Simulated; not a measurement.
**V_N-V_Be (+1) in a 120-atom cell of Be3N2 (P6_3/mmc)**

One charge state (+1) of a complex in Be3N2 (P6_3/mmc), run in a cell of 120 host atoms with 1 N and 1 Be taken out.

Main program and level: unnamed code; plane-wave PAW DFT, PBEsol; relaxation and single points of a defect supercell at fixed charge in a uniform background.

**1. Set-up**

The cell holds 118 atoms: 71 Be and 47 N. Its edges and angles: a = 9.829 Å, b = 9.829 Å, c = 9.710 Å, α = 90.0°, β = 90.0°, γ = 120.0°. It derives from Be3N2 (space group P6_3/mmc). Nearest the centre at fractional (0.500, 0.583, 0.539): Be100 at 1.82 Å, Be42 at 1.82 Å, Be94 at 2.20 Å, N54 at 2.20 Å, N111 at 2.20 Å, Be6 at 2.20 Å, Be105 at 2.21 Å, N116 at 2.21 Å. The cell carries charge +1.

Known beforehand: the electronic dielectric constant, (4.54, 4.54, 5.47), and the static one, (11.71, 11.71, 32.82), from a response run on this crystal (DFPT, PBEsol) at that run's own cell.

The cell's shortest repeat is 9.7 Å.

The total moment is held at 2 μB.

**2. Geometry, PBEsol**

Each atom starts 0.05 Å or so off its site in a random direction: a symmetric start keeps its symmetry, and would miss off-centre moves and Jahn–Teller distortions. Forces are taken at one point at (¼, ¼, ¼). The cell holds 1 electron fewer than the neutral one, with a uniform background that keeps it neutral on the whole. The moment is locked at 2 μB to get this spin state; other moments, where tried, are runs of their own.

Input file qp1_M2.relax/input.yaml:

```yaml
crystal:
  lattice:
    - [8.51188336, 4.91433815, 0.0]
    - [-8.51188336, 4.91433815, 0.0]
    - [0.0, 0.0, 9.71005664]
  atoms:
    - { symbol: Be, position: [0.0, 0.33333333, 0.07824696] }
    - { symbol: Be, position: [0.16666667, 0.16666667, 0.07824696] }
    - { symbol: Be, position: [0.33333333, 0.0, 0.07824696] }
    - { symbol: Be, position: [0.0, 0.16666667, 0.57824696] }
    - { symbol: Be, position: [0.16666667, 0.0, 0.57824696] }
    - { symbol: Be, position: [0.33333333, 0.33333333, 0.57824696] }
    - { symbol: Be, position: [0.0, 0.16666667, 0.92175304] }
    - { symbol: Be, position: [0.16666667, 0.0, 0.92175304] }
    - { symbol: Be, position: [0.33333333, 0.33333333, 0.92175304] }
    - { symbol: Be, position: [0.0, 0.33333333, 0.42175304] }
    - { symbol: Be, position: [0.16666667, 0.16666667, 0.42175304] }
    - { symbol: Be, position: [0.33333333, 0.0, 0.42175304] }
    - { symbol: Be, position: [0.0, 0.0, 0.25] }
    - { symbol: Be, position: [0.16666667, 0.33333333, 0.25] }
    - { symbol: Be, position: [0.33333333, 0.16666667, 0.25] }
    - { symbol: Be, position: [0.0, 0.0, 0.75] }
    - { symbol: Be, position: [0.16666667, 0.33333333, 0.75] }
    - { symbol: Be, position: [0.33333333, 0.16666667, 0.75] }
    - { symbol: "N", position: [0.0, 0.0, 0.0] }
    - { symbol: "N", position: [0.16666667, 0.33333333, 0.0] }
    - { symbol: "N", position: [0.33333333, 0.16666667, 0.0] }
    - { symbol: "N", position: [0.0, 0.0, 0.5] }
    - { symbol: "N", position: [0.16666667, 0.33333333, 0.5] }
    - { symbol: "N", position: [0.33333333, 0.16666667, 0.5] }
    - { symbol: "N", position: [0.0, 0.33333333, 0.25] }
    - { symbol: "N", position: [0.16666667, 0.16666667, 0.25] }
    - { symbol: "N", position: [0.33333333, 0.0, 0.25] }
    - { symbol: "N", position: [0.0, 0.16666667, 0.75] }
    - { symbol: "N", position: [0.16666667, 0.0, 0.75] }
    - { symbol: "N", position: [0.33333333, 0.33333333, 0.75] }
    - { symbol: Be, position: [0.0, 0.83333333, 0.07824696] }
    - { symbol: Be, position: [0.16666667, 0.66666667, 0.07824696] }
    - { symbol: Be, position: [0.33333333, 0.5, 0.07824696] }
    - { symbol: Be, position: [0.0, 0.66666667, 0.57824696] }
    - { symbol: Be, position: [0.16666667, 0.5, 0.57824696] }
    - { symbol: Be, position: [0.33333333, 0.83333333, 0.57824696] }
    - { symbol: Be, position: [0.0, 0.66666667, 0.92175304] }
    - { symbol: Be, position: [0.16666667, 0.5, 0.92175304] }
    - { symbol: Be, position: [0.33333333, 0.83333333, 0.92175304] }
    - { symbol: Be, position: [0.0, 0.83333333, 0.42175304] }
    - { symbol: Be, position: [0.16666667, 0.66666667, 0.42175304] }
    - { symbol: Be, position: [0.33333333, 0.5, 0.42175304] }
    - { symbol: Be, position: [0.0, 0.5, 0.25] }
    - { symbol: Be, position: [0.16666667, 0.83333333, 0.25] }
    - { symbol: Be, position: [0.33333333, 0.66666667, 0.25] }
    - { symbol: Be, position: [0.0, 0.5, 0.75] }
    - { symbol: Be, position: [0.16666667, 0.83333333, 0.75] }
    - { symbol: Be, position: [0.33333333, 0.66666667, 0.75] }
    - { symbol: "N", position: [0.0, 0.5, 0.0] }
    - { symbol: "N", position: [0.16666667, 0.83333333, 0.0] }
    - { symbol: "N", position: [0.33333333, 0.66666667, 0.0] }
    - { symbol: "N", position: [0.0, 0.5, 0.5] }
    - { symbol: "N", position: [0.16666667, 0.83333333, 0.5] }
    - { symbol: "N", position: [0.33333333, 0.66666667, 0.5] }
    - { symbol: "N", position: [0.0, 0.83333333, 0.25] }
    - { symbol: "N", position: [0.16666667, 0.66666667, 0.25] }
    - { symbol: "N", position: [0.33333333, 0.5, 0.25] }
    - { symbol: "N", position: [0.0, 0.66666667, 0.75] }
    - { symbol: "N", position: [0.16666667, 0.5, 0.75] }
    - { symbol: "N", position: [0.33333333, 0.83333333, 0.75] }
    - { symbol: Be, position: [0.5, 0.33333333, 0.07824696] }
    - { symbol: Be, position: [0.66666667, 0.16666667, 0.07824696] }
    - { symbol: Be, position: [0.83333333, 0.0, 0.07824696] }
    - { symbol: Be, position: [0.5, 0.16666667, 0.57824696] }
    - { symbol: Be, position: [0.66666667, 0.0, 0.57824696] }
    - { symbol: Be, position: [0.83333333, 0.33333333, 0.57824696] }
    - { symbol: Be, position: [0.5, 0.16666667, 0.92175304] }
    - { symbol: Be, position: [0.66666667, 0.0, 0.92175304] }
    - { symbol: Be, position: [0.83333333, 0.33333333, 0.92175304] }
    - { symbol: Be, position: [0.5, 0.33333333, 0.42175304] }
    - { symbol: Be, position: [0.66666667, 0.16666667, 0.42175304] }
    - { symbol: Be, position: [0.83333333, 0.0, 0.42175304] }
    - { symbol: Be, position: [0.5, 0.0, 0.25] }
    - { symbol: Be, position: [0.66666667, 0.33333333, 0.25] }
    - { symbol: Be, position: [0.83333333, 0.16666667, 0.25] }
    - { symbol: Be, position: [0.5, 0.0, 0.75] }
    - { symbol: Be, position: [0.66666667, 0.33333333, 0.75] }
    - { symbol: Be, position: [0.83333333, 0.16666667, 0.75] }
    - { symbol: "N", position: [0.5, 0.0, 0.0] }
    - { symbol: "N", position: [0.66666667, 0.33333333, 0.0] }
    - { symbol: "N", position: [0.83333333, 0.16666667, 0.0] }
    - { symbol: "N", position: [0.5, 0.0, 0.5] }
    - { symbol: "N", position: [0.66666667, 0.33333333, 0.5] }
    - { symbol: "N", position: [0.83333333, 0.16666667, 0.5] }
    - { symbol: "N", position: [0.5, 0.33333333, 0.25] }
    - { symbol: "N", position: [0.66666667, 0.16666667, 0.25] }
    - { symbol: "N", position: [0.83333333, 0.0, 0.25] }
    - { symbol: "N", position: [0.5, 0.16666667, 0.75] }
    - { symbol: "N", position: [0.66666667, 0.0, 0.75] }
    - { symbol: "N", position: [0.83333333, 0.33333333, 0.75] }
    - { symbol: Be, position: [0.5, 0.83333333, 0.07824696] }
    - { symbol: Be, position: [0.66666667, 0.66666667, 0.07824696] }
    - { symbol: Be, position: [0.83333333, 0.5, 0.07824696] }
    - { symbol: Be, position: [0.66666667, 0.5, 0.57824696] }
    - { symbol: Be, position: [0.83333333, 0.83333333, 0.57824696] }
    - { symbol: Be, position: [0.5, 0.66666667, 0.92175304] }
    - { symbol: Be, position: [0.66666667, 0.5, 0.92175304] }
    - { symbol: Be, position: [0.83333333, 0.83333333, 0.92175304] }
    - { symbol: Be, position: [0.5, 0.83333333, 0.42175304] }
    - { symbol: Be, position: [0.66666667, 0.66666667, 0.42175304] }
    - { symbol: Be, position: [0.83333333, 0.5, 0.42175304] }
    - { symbol: Be, position: [0.5, 0.5, 0.25] }
    - { symbol: Be, position: [0.66666667, 0.83333333, 0.25] }
    - { symbol: Be, position: [0.83333333, 0.66666667, 0.25] }
    - { symbol: Be, position: [0.5, 0.5, 0.75] }
    - { symbol: Be, position: [0.66666667, 0.83333333, 0.75] }
    - { symbol: Be, position: [0.83333333, 0.66666667, 0.75] }
    - { symbol: "N", position: [0.5, 0.5, 0.0] }
    - { symbol: "N", position: [0.66666667, 0.83333333, 0.0] }
    - { symbol: "N", position: [0.83333333, 0.66666667, 0.0] }
    - { symbol: "N", position: [0.66666667, 0.83333333, 0.5] }
    - { symbol: "N", position: [0.83333333, 0.66666667, 0.5] }
    - { symbol: "N", position: [0.5, 0.83333333, 0.25] }
    - { symbol: "N", position: [0.66666667, 0.66666667, 0.25] }
    - { symbol: "N", position: [0.83333333, 0.5, 0.25] }
    - { symbol: "N", position: [0.5, 0.66666667, 0.75] }
    - { symbol: "N", position: [0.66666667, 0.5, 0.75] }
    - { symbol: "N", position: [0.83333333, 0.83333333, 0.75] }
  host:
    repeats: [2, 2, 1]
    atoms:
      - { symbol: Be, position: [0.0, 0.66666667, 0.07824696] }
      - { symbol: Be, position: [0.33333333, 0.33333333, 0.07824696] }
      # ... 28 more atoms of the perfect host
total_charge: 1
basis:
  ecutwfc: 420
  xc_grid: 2
hamiltonian:
  xc: pbesol
kpoints:
  mp_grid: { grid: [1, 1, 1], shift: [0.25, 0.25, 0.25] }
magnetization:
  spin_polarized: true
  initial_magnetization: 2
  spin_locking: { lock_magnetization: hard }
scf:
  occupations: { method: fixed }
  max_iter: 80
output:
  forces: true
  charged_corrections:
    epsilon: [4.54, 4.54, 5.47]
    static_epsilon: [11.71, 11.71, 32.82]
    defect_position: [0.5, 0.583333, 0.539123]
relax:
  f_tol: 0.02
  max_steps: 80
  random_displacement: { amplitude: 0.05, seed: 5619 }
checkpoint:
  write: "../qp1_M2.relax.run"
  compress: false
  write_wavefunctions: true
  write_every: 100000
```

On the command line:

```bash
> dft run input.yaml --threads 4 --pin off --max-ram 7536MiB --backend cpu --events-out ev --progress --plain --runs-dir out
```

Numbers of over 12 decimals in the logs are rounded to 6 here.

What it wrote:

```text
[... repeated set-up lines and file paths are left out, and long positions are rounded to six places ...]
Engine: dft, aarch64-unknown-linux-gnu
Pseudopotentials: kind: paw
Pseudopotential: Be, paw, valence charge 2, recommended cutoff 420 eV (normal), Be.paw
Pseudopotential: N, paw, valence charge 5, recommended cutoff 420 eV (normal), N.paw
Functional definition: PBEsol
  exchange = pbesol_x
  correlation = pbesol_c
Crystal: 118 atoms, lattice volume = 812.349 Å³
Basis set: ecut = 420 eV, 15933 PW (Γ), exchange–correlation on 144×144×144 points (8 copies of the dense FFT grid, shifted against one another)
Bands: 307, of which v1, the nominal top of the filled ones, is band 188 counted from 1 (187 counted from 0)
Symmetry: 1 space group operations
k-points: 1
Non-local potential: Be, projectors of the file, l = 0: 2, l = 1: 2, l = 2: 1
Non-local potential: N, projectors of the file, l = 0: 2, l = 1: 2, l = 2: 1
PAW form: soft (Blöchl's): semilocal exchange-correlation on the pseudo side does not see the compensation charge
PAW frozen core: Be, regenerated for the run's functional, and the local potential with it (the file was generated under x = pbe(κ = 0.804, μ = 0.219515), c = pbe(β = 0.066725))
PAW frozen core: N, regenerated for the run's functional, and the local potential with it (the file was generated under x = pbe(κ = 0.804, μ = 0.219515), c = pbe(β = 0.066725))
PAW one-centre angular grid: Be, 110 points (default); XC on 64 Gauss nodes
PAW one-centre angular grid: N, 110 points (default); XC on 64 Gauss nodes
Initial density: superposition of atomic densities (chi_scale 0.1, normalization cell, long waves kept (reshape's long-wave potential 0.15 eV rms))
Starting moments: Σ|m| = 2 μB on 118 of 118 sites
Initial wavefunctions: pseudopotential atomic-orbital guess
Functional: x = pbesol(κ = 0.804, μ = 0.123457), c = pbesol(β = 0.046)
SCF iter   1: F=—  HF=-24377.458722 eV  |F-HF|=—  |Δ(HF+E_count)|=         —  Δρ=6.14e-2 (↑6.06e-2 ↓6.14e-2)  dr2=1.43e2  dr2_m=3.11e-1  M=2.000 μB ∫|m|=2.002 μB  β_m=0.30  ethr=3.10e-3  ⟨swp⟩=6.0  Hψ=2526  notcnv=0  defer=232
preconditioner: auto → Resta (q_TF=auto, 2.400 Å⁻¹)  ε∞=3.4  [insulator: Δε(μ)=0.070 eV  Ē_g=16.217 eV  n_scr=198 (ndim 8)  ℏωp=25.3 eV  f_vac=0.000  ε∞_Penn≈3.4]
spin=Collinear: Resta preconditioning applied to the charge; magnetization (m = ρ↑ − ρ↓) channel mixes plain (no charge-response kernel on spin).
SCF iter   2: F=—  HF=-24344.907018 eV  |F-HF|=—  |Δ(HF+E_count)|=    3.26e1  Δρ=3.24e-2 (↑3.11e-2 ↓3.24e-2)  dr2=3.81e1  dr2_m=2.32e-1  M=2.000 μB ∫|m|=2.006 μB  β_m=0.44  ethr=3.10e-3  ⟨swp⟩=3.0  Hψ=1007  notcnv=0  defer=231
SCF iter   3: F=—  HF=-24335.892991 eV  |F-HF|=—  |Δ(HF+E_count)|=    9.01e0  Δρ=2.10e-2 (↑1.39e-2 ↓2.10e-2)  dr2=9.44e0  dr2_m=3.26e-1  M=2.000 μB ∫|m|=2.050 μB  β_m=0.45  ethr=3.10e-3  ⟨swp⟩=2.5  Hψ=872  notcnv=0  defer=233
SCF iter   4: F=—  HF=-24334.875527 eV  |F-HF|=—  |Δ(HF+E_count)|=    1.02e0  Δρ=9.96e-3 (↑8.56e-3 ↓9.96e-3)  dr2=2.17e0  dr2_m=3.40e-2  M=2.000 μB ∫|m|=2.048 μB  β_m=0.54  ethr=2.51e-3  ⟨swp⟩=2.0  Hψ=798  notcnv=0  defer=234
SCF iter   5: F=—  HF=-24334.692072 eV  |F-HF|=—  |Δ(HF+E_count)|=   1.83e-1  Δρ=9.06e-3 (↑3.33e-3 ↓9.06e-3)  dr2=1.78e0  dr2_m=1.06e-1  M=2.000 μB ∫|m|=2.087 μB  β_m=0.44  ethr=5.78e-4  ⟨swp⟩=2.0  Hψ=797  notcnv=0  defer=234
SCF iter   6: F=—  HF=-24334.600625 eV  |F-HF|=—  |Δ(HF+E_count)|=   9.14e-2  Δρ=2.54e-3 (↑1.13e-3 ↓2.54e-3)  dr2=1.55e-1  dr2_m=9.32e-3  M=2.000 μB ∫|m|=2.093 μB  β_m=0.41  ethr=4.74e-4  ⟨swp⟩=2.0  Hψ=798  notcnv=0  defer=234
SCF iter   7: F=—  HF=-24334.592599 eV  |F-HF|=—  |Δ(HF+E_count)|=   8.03e-3  Δρ=1.80e-3 (↑6.62e-4 ↓1.80e-3)  dr2=4.18e-2  dr2_m=5.55e-3  M=2.000 μB ∫|m|=2.097 μB  β_m=0.58  ethr=4.13e-5  ⟨swp⟩=2.0  Hψ=510  notcnv=0  defer=234
SCF iter   8: F=—  HF=-24334.594435 eV  |F-HF|=—  |Δ(HF+E_count)|=   1.84e-3  Δρ=8.70e-4 (↑2.95e-4 ↓8.70e-4)  dr2=9.45e-3  dr2_m=1.38e-3  M=2.000 μB ∫|m|=2.105 μB  β_m=0.68  ethr=1.11e-5  ⟨swp⟩=2.0  Hψ=536  notcnv=0  defer=234
SCF iter   9: F=—  HF=-24334.595597 eV  |F-HF|=—  |Δ(HF+E_count)|=   1.16e-3  Δρ=7.47e-4 (↑1.93e-4 ↓7.47e-4)  dr2=9.72e-3  dr2_m=7.84e-4  M=2.000 μB ∫|m|=2.110 μB  β_m=0.56  ethr=2.51e-6  ⟨swp⟩=2.0  Hψ=790  notcnv=0  defer=234
SCF iter  10: F=—  HF=-24334.594828 eV  |F-HF|=—  |Δ(HF+E_count)|=   7.68e-4  Δρ=2.23e-4 (↑9.23e-5 ↓2.23e-4)  dr2=6.65e-4  dr2_m=9.39e-5  M=2.000 μB ∫|m|=2.112 μB  β_m=0.56  ethr=2.51e-6  ⟨swp⟩=2.0  Hψ=678  notcnv=0  defer=234
SCF iter  11: F=—  HF=-24334.594821 eV  |F-HF|=—  |Δ(HF+E_count)|=   6.96e-6  Δρ=9.32e-5 (↑3.59e-5 ↓9.32e-5)  dr2=8.19e-5  dr2_m=2.10e-5  M=2.000 μB ∫|m|=2.113 μB  β_m=0.59  ethr=1.77e-7  ⟨swp⟩=2.0  Hψ=686  notcnv=0  defer=234
SCF iter  12: F=—  HF=-24334.594830 eV  |F-HF|=—  |Δ(HF+E_count)|=   8.13e-6  Δρ=4.51e-5 (↑1.91e-5 ↓4.51e-5)  dr2=3.67e-5  dr2_m=3.61e-6  M=2.000 μB ∫|m|=2.113 μB  β_m=0.51  ethr=2.18e-8  ⟨swp⟩=2.0  Hψ=681  notcnv=0  defer=234
SCF iter  13: F=—  HF=-24334.594827 eV  |F-HF|=—  |Δ(HF+E_count)|=   2.03e-6  Δρ=1.29e-5 (↑8.02e-6 ↓1.29e-5)  dr2=1.79e-6  dr2_m=5.42e-7  M=2.000 μB ∫|m|=2.114 μB  β_m=0.55  ethr=2.66e-9  ⟨swp⟩=2.0  Hψ=1618  notcnv=0
[...]
relax step   4: F+E_penalty+E_count = -24339.25066974 eV  Δ(F+E_penalty+E_count) = -2.653e-1 eV  max|allowed force component| = 4.224e-1 eV/Å  Δτ_max = 0.2000 Å  (8 SCF iters, dr2 threshold 1.00e-4 eV, accepted)
relax step   5: F+E_penalty+E_count = -24339.37188864 eV  Δ(F+E_penalty+E_count) = -1.212e-1 eV  max|allowed force component| = 1.207e-1 eV/Å  Δτ_max = 0.1286 Å  (7 SCF iters, dr2 threshold 4.76e-5 eV, accepted)
relax step   6: F+E_penalty+E_count = -24339.38383968 eV  Δ(F+E_penalty+E_count) = -1.195e-2 eV  max|allowed force component| = 1.456e-1 eV/Å  Δτ_max = 0.0565 Å  (8 SCF iters, dr2 threshold 1.19e-6 eV, accepted)
relax step   7: F+E_penalty+E_count = -24339.39138413 eV  Δ(F+E_penalty+E_count) = -7.544e-3 eV  max|allowed force component| = 2.523e-2 eV/Å  Δτ_max = 0.0181 Å  (6 SCF iters, dr2 threshold 1.73e-6 eV, accepted)
[...]
relax step   8: F+E_penalty+E_count = -24339.39182871 eV  Δ(F+E_penalty+E_count) = -4.446e-4 eV  max|allowed force component| = 1.704e-2 eV/Å  Δτ_max = 0.0036 Å  (7 SCF iters, accepted)
NSCF: frozen V_eff on 1 k-points
the band table was solved once a step of the walk had ended and its energy, with any forces and stress, was formed, with the checks that follow a solve (3257 applications of the Hamiltonian). They found nothing against the state; [...]
SCF converged after 7 iterations
Stability checked in part: among states of this total moment the steps that led to this state did not find it unstable. No probe was made; neither looks for a lower state of another moment (fixed_total_moment; see scf.lower_state_search)
Magnetization: 2.0000 μB (189.0000 up, 187.0000 down)
Absolute magnetization: 2.0975 μB (∫|ρ↑−ρ↓|, with the PAW one-centre terms)
Spin contamination: 0.0029 ħ² per cell (⟨S²⟩ above its minimum at these occupations)
Per-site moments (μB) at R_I (Å): [(3.171590527192449e-5, 0.688780), (-2.5673634849991888e-5, 0.686677), (-2.1752423732100936e-6, 0.687768), [... 115 left out ...]
Free energy (F): -24339.391829 eV
Harris-Foulkes:  -24339.391829 eV  (|F-HF|=1.06e-10)
Internal energy: -24339.391829 eV  (E = F + TS)
E sigma→0 (E₀):  -24339.391829 eV
Fermi energy:    8.064378 (↑ 8.514190, ↓ 7.302941) eV
--- Per-component energies (eV) ---
  E_band       = 583.523787
  E_kinetic    = 7788.418676
  E_local      = -10010.241044  (includes V_loc(G=0)·N_el)
  E_nonlocal   = 2469.812830
  E_hartree    = 3235.607946
  E_xc         = -4241.005523
  E_vxc        = -5116.550648  (∫ρ·V_xc dr)
  E_paw        = -9839.435206  (= ΣΔE_a)
  E_vpaw       = -1019.136573  (= ΣTr[D̂ρ^β])
  E_aug_tail   = 0.004531  (compensation charges beyond the density's cutoff)
  E_ewald      = -13744.551407
  E_core_change = 1.997369  (= ΣΔE_core)
  E_smearing   = -0.000000  (= −TS)
  E_closure    = 0.000000  (closes the sum)
  E_deformation_potential = 18.381777  (in the stress; not in F)
  Σ components = -24339.391829   (vs F -24339.391829, Δ=0.00e0)
--- Forces (eV/Å), atoms counted from 1 ---
  atom   1  Be    -0.00002467     0.00082340     0.00201257
  atom   2  Be     0.00023696    -0.00074432     0.00499778
  [... 3 atoms left out ...]
  atom   6  Be    -0.00151991    -0.00000467    -0.00619722
  [... 35 atoms left out ...]
  atom  42  Be     0.00003462     0.00386459    -0.00095413
  [... 11 atoms left out ...]
  atom  54  N      0.00588913    -0.00137950     0.00563679
  [... 15 atoms left out ...]
  atom  70  Be     0.00190142    -0.00229964    -0.00025639
  [... 23 atoms left out ...]
  atom  94  Be     0.00129087     0.00343067    -0.00340415
  [... 4 atoms left out ...]
  atom  99  Be    -0.00694264     0.00272573     0.00081622
  atom 100  Be    -0.00241442    -0.00011635     0.00302557
  [... 4 atoms left out ...]
  atom 105  Be    -0.00632848    -0.00558877     0.00303093
  [... 5 atoms left out ...]
  atom 111  N      0.00411783     0.00008279    -0.00025692
  [... 4 atoms left out ...]
  atom 116  N      0.01028565     0.00850155    -0.00354167
  [... 2 atoms left out ...]
  max |Σ_I F_I| component: 8.61e-6 eV/Å
--- Charged-cell corrections in eV (Makov–Payne, q = +1.000 e, ε = [11.710, 11.710, 32.820]) ---
  F (periodic)     = -24339.391829  (uncorrected; the corrections below are reported, never added to it)
  E_corr1          = +0.124288  (monopole, q²α_M/2ε̄L, of the cell on which ε is isotropic)
  F Makov-Payne    = -24339.267541  (F + E_corr1; no measured alignment; for a localised charge, not one spread in a band: unchecked)
  no potential alignment in this run, which stands beside a crystal: run the host's input off dft write-host-input, and read the two finished runs by dft place-levels (neither reads a slab, a wire or a sheet, whose cell leaves a vacuum)
--- Band table (eV) ---
  k-point 0 ↑: bands = ["-8.4136", "-8.1711", "-8.1246", "-8.0176", [... 299 left out ...] "19.2296", "19.2806", "19.3209", "19.3763"]
  k-point 0 ↓: bands = ["-8.3917", "-8.1472", "-8.1028", "-7.9959", [... 299 left out ...] "19.2563", "19.3012", "19.3393", "19.4046"]
--- Relaxed structure (8 steps of the walk, 8 accepted, 0 SCFs on fresh bases) ---
  F+E_penalty+E_count = -24339.39182871 eV   max|allowed force component| = 1.704e-2 eV/Å
  atoms:
    - { symbol: Be, position: [0.003844, 0.335809, 0.075922] }
    - { symbol: Be, position: [0.166166, 0.167161, 0.075368] }
    [... 3 atoms left out ...]
    - { symbol: Be, position: [0.311333, 0.312399, 0.582160] }
    [... 35 atoms left out ...]
    - { symbol: Be, position: [0.314552, 0.509379, 0.421545] }
    [... 11 atoms left out ...]
    - { symbol: N, position: [0.321828, 0.663806, 0.504772] }
    [... 15 atoms left out ...]
    - { symbol: Be, position: [0.500101, 0.312614, 0.418128] }
    [... 23 atoms left out ...]
    - { symbol: Be, position: [0.687550, 0.501374, 0.582002] }
    [... 4 atoms left out ...]
    - { symbol: Be, position: [0.500212, 0.810788, 0.430229] }
    - { symbol: Be, position: [0.685585, 0.695345, 0.421374] }
    [... 4 atoms left out ...]
    - { symbol: Be, position: [0.496399, 0.503229, 0.743378] }
    [... 5 atoms left out ...]
    - { symbol: N, position: [0.678705, 0.842684, 0.504402] }
    [... 4 atoms left out ...]
    - { symbol: N, position: [0.502138, 0.667189, 0.760620] }
    [... 2 atoms left out ...]
```

Wall time 4.2 min (4 threads of Arm Neoverse V1, shared host); peak memory 2.9 GiB.

The steps of the relaxation:

```csv
step,energy less that of the first step (eV),largest force component (eV/Å)
1,0.0000,2.0646
2,-2.8795,1.5159
3,-4.3905,0.8178
4,-4.6558,0.4224
5,-4.7771,0.1207
6,-4.7890,0.1456
7,-4.7966,0.0252
8,-4.7970,0.0170
```

The atoms that moved most (Å, from the sites as typed, ahead of the random displacement, the mean shift of all atoms taken out):

```csv
atom,dx,dy,dz,length
Be48,0.095,0.016,-0.376,0.389
Be106,-0.012,-0.097,-0.349,0.362
Be100,-0.088,0.236,0.000,0.252
Be42,-0.245,-0.044,0.002,0.249
Be73,0.026,-0.010,0.237,0.238
Be99,0.188,-0.108,0.086,0.233
Be6,-0.014,-0.209,0.042,0.214
Be70,0.172,-0.099,-0.031,0.201
```

The largest force component ends at 0.0170 eV/Å, within the tolerance of 0.02 eV/Å. The energy fell by 4.80 eV, counted from the randomly displaced start.

Neighbours of the ideal centre at the end:

```csv
atom,distance (Å)
Be42,1.957
Be100,1.959
Be105,2.128
N54,2.278
N111,2.285
N116,2.300
Be94,2.389
Be6,2.401
```

(Continued in part 2 of 2.)

[Logs are printed without paths, hosts, clocks, repeated set-up lines and the standing remarks that a program may print on its own settings, such as how far it seeks lower states.]

[Hosts, paths, dates, database ids (printed as entryN), source tags and the programs' standing remarks are cut or masked in the printed files.]

[A defect's name tells the site on which it was built; relaxed atoms can leave that site.]

[For some hosts the program warned that the k-mesh of the response run may be too coarse for force constants and the static dielectric constant; such warnings are not shown here.]
